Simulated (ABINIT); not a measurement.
## AlN (P6_3/mmc): G0W0 in ABINIT against the plane-wave cutoff

Wanted: the cheapest plane-wave cutoff that holds the gap of AlN (P6_3/mmc).

Method: LDA and many-body steps on it, plane waves, in ABINIT 10.8.3.

## Step 1: Starting point

It takes space group P6_3/mmc (No. 194, hexagonal). The conventional cell has a = 3.312 Å, b = 3.312 Å, c = 4.188 Å, α = 90.00°, β = 90.00°, γ = 120.00°. Nearest to Al lie 5 N at 1.91 to 2.09 Å. N has 5 Al at 1.91 to 2.09 Å nearest. Farther neighbours and most contacts between anions are not listed.

The cell and positions are those that the Materials Project relaxed with its own functionals (PBE, PBE+U or r2SCAN), kept fixed. This is not the form that AlN usually takes at ambient conditions.

## Step 2: Empty states on the mesh, 3×3×2 mesh, 80 bands

This step: ABINIT 10.8.3; DFT, LDA, plane waves, norm-conserving pseudopotentials.

The sums over transitions need many empty states on a uniform mesh; this step solves for them.

Input file run.abi:

```
acell 3*1.0 Angstrom
rprim 
  3.312115741816 -0.000000000004 0.000000000000
  -1.656057870905 2.868376372688 0.000000000000
  0.000000000000 0.000000000000 4.187563000000
ntypat 2
znucl 13 7
natom 4
typat 1 1 2 2
xred 
  0.333333333333 0.666666666667 0.750000000000
  0.666666666667 0.333333333333 0.250000000000
  0.333333333333 0.666666666667 0.250000000000
  0.666666666667 0.333333333333 0.750000000000
pp_dirpath "pseudos"
pseudos "Al.upf, N.upf"
ecut 36
ngkpt 3 3 2
nshiftk 1
shiftk 0 0 0
kptopt 1
chksymbreak 0
irdden 1
istwfk *1
nband 80
prtvol 0
optdriver 6
gwr_task "HDIAGO"
paral_kgb 0
occopt 1
indata_prefix "in"
outdata_prefix "out"
tmpdata_prefix "tmp"
```

Launch:

```
$ OMP_NUM_THREADS=1 mpirun -n 4 abinit run.abi > log
```

Numbers of over 12 decimals in the logs are rounded to 6 here.

The log of the run:

```text
.Version 10.8.3 of ABINIT. v10.8.2 released Aug 2026.

 Symmetries : space group P6_3/m m c (#194); Bravais hP (primitive hexag.)
[... echo of the input left out ...]
== DATASET  1 ==================================================================
-   mpi_nproc: 4, omp_nthreads: 1 (-1 if OMP is not activated)

--- !DatasetInfo
iteration_state: {dtset: 1, }
dimensions: {natom: 4, nkpt: 6, mband: 80, nsppol: 1, nspinor: 1, nspden: 1, mpw: 2794, }
cutoff_energies: {ecut:  36.0, pawecutdg:  -1.0, }
[...]
Direct band gap semiconductor
 Fundamental gap:     3.298 (eV)
   VBM:     7.479 (eV) at k: [ 0.0000E+00,  0.0000E+00,  0.0000E+00]
   CBM:    10.777 (eV) at k: [ 0.0000E+00,  0.0000E+00,  0.0000E+00]
 Direct gap:         3.298 (eV) at k: [ 0.0000E+00,  0.0000E+00,  0.0000E+00]

== END DATASET(S) ==============================================================
================================================================================

 -outvars: echo values of variables after computation  --------
           etotal      0.0000000000E+00
            nband          80
             nkpt           6
          spgroup         194
 [... the other variables as echoed above ...]

 Calculation completed.
```

Run time: 27 s. Hardware: 4 MPI ranks of Arm Neoverse V2, shared host; peak memory 1.9 GiB.

Numbers from this step:

```yaml
gap: 3.298 eV
k_of_the_valence_top: 0, 0, 0
k_of_the_conduction_bottom: 0, 0, 0
least_direct_gap: 3.298 eV
k_points_computed: 6
lowest_point_of_the_top_converged_band_above_the_valence_top: 62.0673 eV
```

On this mesh the gap is 3.298 eV.

The density comes from a self-consistent run that is not shown.

## Step 3: Empty states on the mesh, 3×3×2 mesh, 28 bands

Edit run.abi of step 2 so:

```diff
@@ -16,3 +16,3 @@
 pseudos "Al.upf, N.upf"
-ecut 36
+ecut 22
 ngkpt 3 3 2
@@ -22,10 +22,10 @@
 chksymbreak 0
+iscf -2
 irdden 1
 istwfk *1
-nband 80
+nband 28
+nbdbuf 4
+tolwfr 1e-09
+nstep 60
 prtvol 0
-optdriver 6
-gwr_task "HDIAGO"
-paral_kgb 0
-occopt 1
 indata_prefix "in"
```

The log of the run:

```text
.Version 10.8.3 of ABINIT. v10.8.2 released Aug 2026.

 Symmetries : space group P6_3/m m c (#194); Bravais hP (primitive hexag.)
[... echo of the input left out ...]
== DATASET  1 ==================================================================
-   mpi_nproc: 4, omp_nthreads: 1 (-1 if OMP is not activated)

--- !DatasetInfo
iteration_state: {dtset: 1, }
dimensions: {natom: 4, nkpt: 6, mband: 28, nsppol: 1, nspinor: 1, nspden: 1, mpw: 1349, }
cutoff_energies: {ecut:  22.0, pawecutdg:  -1.0, }
[...]
0.39493    0.43161    0.57251    0.57251    0.68211    0.68211    0.70682    0.71219
   0.71219    0.74038    0.86500    0.86500    0.90774    0.94233    1.09504    1.09614
   1.17469    1.17469    1.26193    1.26193
 prteigrs : prtvol=0 or 1, do not print more k-points.

== END DATASET(S) ==============================================================
================================================================================

 -outvars: echo values of variables after computation  --------
            nband          28
             nkpt           6
          spgroup         194
 [... the other variables as echoed above ...]

 Calculation completed.
```

Elapsed: 2.8 s, on 4 MPI ranks; peak memory 0.07 GiB.

Numbers from this step:

| Item | Value |
| --- | --- |
| gap | 3.227 eV |
| k of the valence top | 0, 0, 0 |
| k of the conduction bottom | 0, 0, 0 |
| least direct gap | 3.227 eV |
| k points computed | 6 |
| lowest point of the top converged band, above the valence top | 21.98 eV |

On this mesh the gap is 3.227 eV.

## Step 4: Empty states on the mesh, 3×3×2 mesh, 28 bands

Edit run.abi of step 3 so:

```diff
@@ -16,3 +16,3 @@
 pseudos "Al.upf, N.upf"
-ecut 22
+ecut 29
 ngkpt 3 3 2
```

The log of the run:

```text
.Version 10.8.3 of ABINIT. v10.8.2 released Aug 2026.

 Symmetries : space group P6_3/m m c (#194); Bravais hP (primitive hexag.)
[... echo of the input left out ...]
== DATASET  1 ==================================================================
-   mpi_nproc: 4, omp_nthreads: 1 (-1 if OMP is not activated)

--- !DatasetInfo
iteration_state: {dtset: 1, }
dimensions: {natom: 4, nkpt: 6, mband: 28, nsppol: 1, nspinor: 1, nspden: 1, mpw: 2036, }
cutoff_energies: {ecut:  29.0, pawecutdg:  -1.0, }
[...]
0.39586    0.43144    0.57199    0.57199    0.68137    0.68137    0.70340    0.71193
   0.71193    0.74014    0.86453    0.86453    0.90617    0.94194    1.09343    1.09469
   1.16936    1.16936    1.25637    1.25637
 prteigrs : prtvol=0 or 1, do not print more k-points.

== END DATASET(S) ==============================================================
================================================================================

 -outvars: echo values of variables after computation  --------
            nband          28
             nkpt           6
          spgroup         194
 [... the other variables as echoed above ...]

 Calculation completed.
```

It took 2.9 s on 4 MPI ranks; peak memory 0.07 GiB; 11 s of CPU time.

Numbers from this step:

```yaml
gap: 3.295 eV
k_of_the_valence_top: 0, 0, 0
k_of_the_conduction_bottom: 0, 0, 0
least_direct_gap: 3.295 eV
k_points_computed: 6
lowest_point_of_the_top_converged_band_above_the_valence_top: 22.01 eV
```

On this mesh the gap is 3.295 eV.

## Step 5: Empty states on the mesh, 3×3×2 mesh, 28 bands

Edit run.abi of step 4 so:

```diff
@@ -16,3 +16,3 @@
 pseudos "Al.upf, N.upf"
-ecut 29
+ecut 45
 ngkpt 3 3 2
```

The log of the run:

```text
.Version 10.8.3 of ABINIT. v10.8.2 released Aug 2026.

 Symmetries : space group P6_3/m m c (#194); Bravais hP (primitive hexag.)
[... echo of the input left out ...]
== DATASET  1 ==================================================================
-   mpi_nproc: 4, omp_nthreads: 1 (-1 if OMP is not activated)

--- !DatasetInfo
iteration_state: {dtset: 1, }
dimensions: {natom: 4, nkpt: 6, mband: 28, nsppol: 1, nspinor: 1, nspden: 1, mpw: 3900, }
cutoff_energies: {ecut:  45.0, pawecutdg:  -1.0, }
[...]
0.39605    0.43142    0.57189    0.57189    0.68116    0.68116    0.70275    0.71186
   0.71186    0.74010    0.86444    0.86444    0.90596    0.94188    1.09288    1.09462
   1.16803    1.16803    1.25521    1.25521
 prteigrs : prtvol=0 or 1, do not print more k-points.

== END DATASET(S) ==============================================================
================================================================================

 -outvars: echo values of variables after computation  --------
            nband          28
             nkpt           6
          spgroup         194
 [... the other variables as echoed above ...]

 Calculation completed.
```

The job ended after 4.8 s (4 MPI ranks; peak memory 0.26 GiB).

This step gave:

```
gap                                                           : 3.299 eV
k of the valence top                                          : 0, 0, 0
k of the conduction bottom                                    : 0, 0, 0
least direct gap                                              : 3.299 eV
k points computed                                             : 6
lowest point of the top converged band, above the valence top : 22.00 eV
```

On this mesh the gap is 3.299 eV.

## Step 6: Screening, 3×3×2 mesh, 24 bands, screening to 106.1 eV

The RPA dielectric matrix is built and inverted for each q.

This step: RPA screening on LDA, plane waves, norm-conserving pseudopotentials.

Edit run.abi of step 5 so:

```diff
@@ -16,3 +16,3 @@
 pseudos "Al.upf, N.upf"
-ecut 45
+ecut 22
 ngkpt 3 3 2
@@ -22,10 +22,11 @@
 chksymbreak 0
-iscf -2
-irdden 1
 istwfk *1
-nband 28
-nbdbuf 4
-tolwfr 1e-09
-nstep 60
-prtvol 0
+occopt 1
+irdwfk 1
+optdriver 3
+nband 24
+ecuteps 3.9
+inclvkb 2
+awtr 1
+symchi 1
 indata_prefix "in"
```

The log of the run:

```text
.Version 10.8.3 of ABINIT. v10.8.2 released Aug 2026.

 Symmetries : space group P6_3/m m c (#194); Bravais hP (primitive hexag.)
[... echo of the input left out ...]
== DATASET  1 ==================================================================
-   mpi_nproc: 4, omp_nthreads: 1 (-1 if OMP is not activated)

--- !DatasetInfo
iteration_state: {dtset: 1, }
dimensions: {natom: 4, nkpt: 6, mband: 24, nsppol: 1, nspinor: 1, nspden: 1, mpw: 1349, }
cutoff_energies: {ecut:  22.0, pawecutdg:  -1.0, }
electrons: {nelect:   1.60000000E+01, charge:   0.00000000E+00, occopt:   1.00000000E+00, tsmear:   1.00000000E-02, }

 SCREENING: Calculation of the susceptibility and dielectric matrices

 Based on a program developped by R.W. Godby, V. Olevano, G. Onida, and L. Reining.
 Incorporated in ABINIT by V. Olevano, G.-M. Rignanese, and M. Torrent.
.Using double precision arithmetic ; gwpc =  8

[... cell and pseudopotentials left out ...]
--------------------------------------------------------------------------------

 ==== K-mesh for the wavefunctions ====
 Number of points in the irreducible wedge :     6
[... list of points left out ...]
 Together with 24 symmetry operations and time-reversal symmetry
 yields    18 points in the full Brillouin Zone.

 ==== Q-mesh for the screening function ====
 Number of points in the irreducible wedge :     6
[... list of points left out ...]
 Together with 24 symmetry operations and time-reversal symmetry
 yields    18 points in the full Brillouin Zone.

 setmesh: FFT mesh size selected  =    18x   18x   24
          total number of points  =         7776

 vcoul_init : cutoff-mode = AUXILIARY_FUNCTION
 q-points for optical limit:   1
     1)      0.000010    0.000020    0.000030

- screening: taking advantage of time-reversal symmetry
- Maximum band index for partially occupied states nbvw = 8
- Remaining bands to be divided among processors   nbcw = 16
- Number of bands treated by each node ~4

 Number of electrons calculated from density =   16.0000; Expected =   16.0000
 average of density, n =  0.059596
 r_s =    1.5882
 omega_plasma =   23.5486 [eV]

 calculating chi0 at frequencies [eV] :
  1    0.000000E+00    0.000000E+00
  2    0.000000E+00    2.354864E+01

--------------------------------------------------------------------------------
  q-point number  1        q = ( 0.000000, 0.000000, 0.000000) [r.l.u.]
--------------------------------------------------------------------------------
[... chi0 elements left out ...]
 For q-point:  0.000010 0.000020 0.000030
  dielectric constant =   4.8944
  dielectric constant without local fields =   5.3132

  Average fulfillment of the sum rule on Im[epsilon] for q-point    1 :     30.51  [%]
[... wings left out ...]
  q-point number  2        q = ( 0.333333, 0.000000, 0.000000) [r.l.u.]
--------------------------------------------------------------------------------
[... chi0 elements left out ...]
  Average fulfillment of the sum rule on Im[epsilon] for q-point    2 :     49.13  [%]

 [... 4 further q-points ...]
```

Run time: 2 s. Hardware: 4 MPI ranks; peak memory 0.08 GiB; 7.6 s of CPU time.

This step gave:

```
ε∞ with local fields, on this mesh, along the program's q direction : 4.894
the same without local fields                                       : 5.313
plasma frequency                                                    : 23.55 eV
plane waves in the screening matrix                                 : 97
```

Local fields lower ε∞ by 8 %. On a Γ-centred mesh this coarse the value itself is usually too large, while a short band sum pulls it down.

## Step 7: 22 Ha

This step: G0W0 on LDA, plane waves, norm-conserving pseudopotentials.

Edit run.abi of step 6 so:

```diff
@@ -25,8 +25,15 @@
 irdwfk 1
-optdriver 3
+optdriver 4
 nband 24
+gwcalctyp 0
+ecutsigx 22
+symsigma 1
+nkptgw 1
+kptgw 
+  0.0000000000 0.0000000000 0.0000000000
+bdgw 
+  6 10
 ecuteps 3.9
-inclvkb 2
-awtr 1
-symchi 1
+irdscr 1
+ppmodel 1
 indata_prefix "in"
```

The log of the run:

```text
.Version 10.8.3 of ABINIT. v10.8.2 released Aug 2026.

 Symmetries : space group P6_3/m m c (#194); Bravais hP (primitive hexag.)
[... echo of the input left out ...]
== DATASET  1 ==================================================================
-   mpi_nproc: 4, omp_nthreads: 1 (-1 if OMP is not activated)

--- !DatasetInfo
iteration_state: {dtset: 1, }
dimensions: {natom: 4, nkpt: 6, mband: 24, nsppol: 1, nspinor: 1, nspden: 1, mpw: 1349, }
cutoff_energies: {ecut:  22.0, pawecutdg:  -1.0, }
electrons: {nelect:   1.60000000E+01, charge:   0.00000000E+00, occopt:   1.00000000E+00, tsmear:   1.00000000E-02, }

 SIGMA: Calculation of the GW corrections

 Based on a program developped by R.W. Godby, V. Olevano, G. Onida, and L. Reining.
 Incorporated in ABINIT by V. Olevano, G.-M. Rignanese, and M. Torrent.
.Using double precision arithmetic ; gwpc =  8

[... cell and pseudopotentials left out ...]
--------------------------------------------------------------------------------

 ==== K-mesh for the wavefunctions ====
 Number of points in the irreducible wedge :     6
[... list of points left out ...]
 Together with 24 symmetry operations and time-reversal symmetry
 yields    18 points in the full Brillouin Zone.

 ==== Q-mesh for screening function ====
 Number of points in the irreducible wedge :     6
[... list of points left out ...]
 Together with 24 symmetry operations and time-reversal symmetry
 yields    18 points in the full Brillouin Zone.

 vcoul_init : cutoff-mode = AUXILIARY_FUNCTION
 q-points for optical limit:   1
     1)      0.000010    0.000020    0.000030
 setmesh: FFT mesh size selected  =    24x   24x   36
          total number of points  =        20736

 Number of electrons calculated from density =   16.0000; Expected =   16.0000
 average of density, n =  0.059596
 r_s =    1.5882
 omega_plasma =   23.5486 [eV]

 === KS Band Gaps ===
  >>>> For spin  1
   Minimum direct gap =   3.2271 [eV], located at k-point      :   0.0000  0.0000  0.0000
   Fundamental gap    =   3.2271 [eV], Top of valence bands at :   0.0000  0.0000  0.0000
                                       Bottom of conduction at :   0.0000  0.0000  0.0000
 SIGMA fundamental parameters:
 PLASMON POLE MODEL  1
 number of plane-waves for SigmaX                 1349
 number of plane-waves for SigmaC and W             97
 number of plane-waves for wavefunctions          1349
 number of bands                                    24
 number of independent spin polarizations            1
 number of spinorial components                      1
 number of k-points in IBZ                           6
 number of q-points in IBZ                           6
 number of symmetry operations                      24
 number of k-points in BZ                           18
 number of q-points in BZ                           18
 number of frequencies for dSigma/dE                 9
 frequency step for dSigma/dE [eV]                0.25
 number of omega for Sigma on real axis              0
 max omega for Sigma on real axis  [eV]           0.00
 zcut for avoiding poles [eV]                     0.10

 EPSILON^-1 parameters (SCR file):
 dimension of the eps^-1 matrix on file             97
 dimension of the eps^-1 matrix used                97
 number of plane-waves for wavefunctions          1349
 number of bands                                    24
 number of q-points in IBZ                           6
 number of frequencies                               2
 number of real frequencies                          1
 number of imag frequencies                          1

 matrix elements of self-energy operator (all in [eV])

 Perturbative Calculation

--- !SelfEnergy_ee
iteration_state: {dtset: 1, }
kpoint     : [   0.000,    0.000,    0.000, ]
spin       : 1
KS_gap     :    3.227
QP_gap     :    4.405
Delta_QP_KS:    1.178
data: !SigmaeeData |
     Band     E0 <VxcDFT>   SigX SigC(E0)      Z dSigC/dE  Sig(E)    E-E0       E
        6   5.882 -16.510 -20.552   4.129   0.797  -0.254 -16.440   0.069   5.951
        7   5.882 -16.510 -20.552   4.129   0.797  -0.254 -16.440   0.069   5.951
        8   7.520 -17.312 -20.834   3.864   0.800  -0.249 -17.039   0.273   7.793
        9  10.747 -12.513  -7.594  -3.161   0.825  -0.212 -11.062   1.451  12.198
       10  11.745 -10.527  -5.316  -3.363   0.838  -0.193  -8.978   1.549  13.294

== END DATASET(S) ==============================================================
================================================================================

 -outvars: echo values of variables after computation  --------
           etotal      0.0000000000E+00
            nband          24
             nkpt           6
          spgroup         194
 [... the other variables as echoed above ...]

 Calculation completed.
```

It took 1.8 s on 4 MPI ranks; peak memory 0.08 GiB; 6.8 s of CPU time.

Numbers from this step:

- G0W0 gap on the points computed: 4.405 eV
- starting gap on the mesh: 3.227 eV
- k of the valence top: 0, 0, 0
- k of the conduction bottom: 0, 0, 0
- Z at the valence top: 0.8
- Z at the conduction bottom: 0.825
- least direct G0W0 gap on the computed points: 4.405 eV

(Continued in part 2 of 2.)

[Paths, hosts, dates, memory and timing lines, banners, echoed tables and standing remarks are left out of the program output.]

[Logs are printed without paths, hosts, clocks, repeated set-up lines and the standing remarks that a program may print on its own settings, such as how far it seeks lower states.]

[Runs of the session that timed out or met a known fault of the program may be left out.]

[Hosts, paths, dates, database ids (printed as entryN), source tags and the programs' standing remarks are cut or masked in the printed files.]

[G0W0 gaps are taken among the corrected bands and points alone; a level outside them can change the order at an edge.]

[Where the unnamed code stands beside ABINIT at settings called matched, ABINIT's density can come from a denser mesh and the files from another edition; pairs whose starting gaps differed by over 0.03 eV were left out, so agreement reads better than it is.]
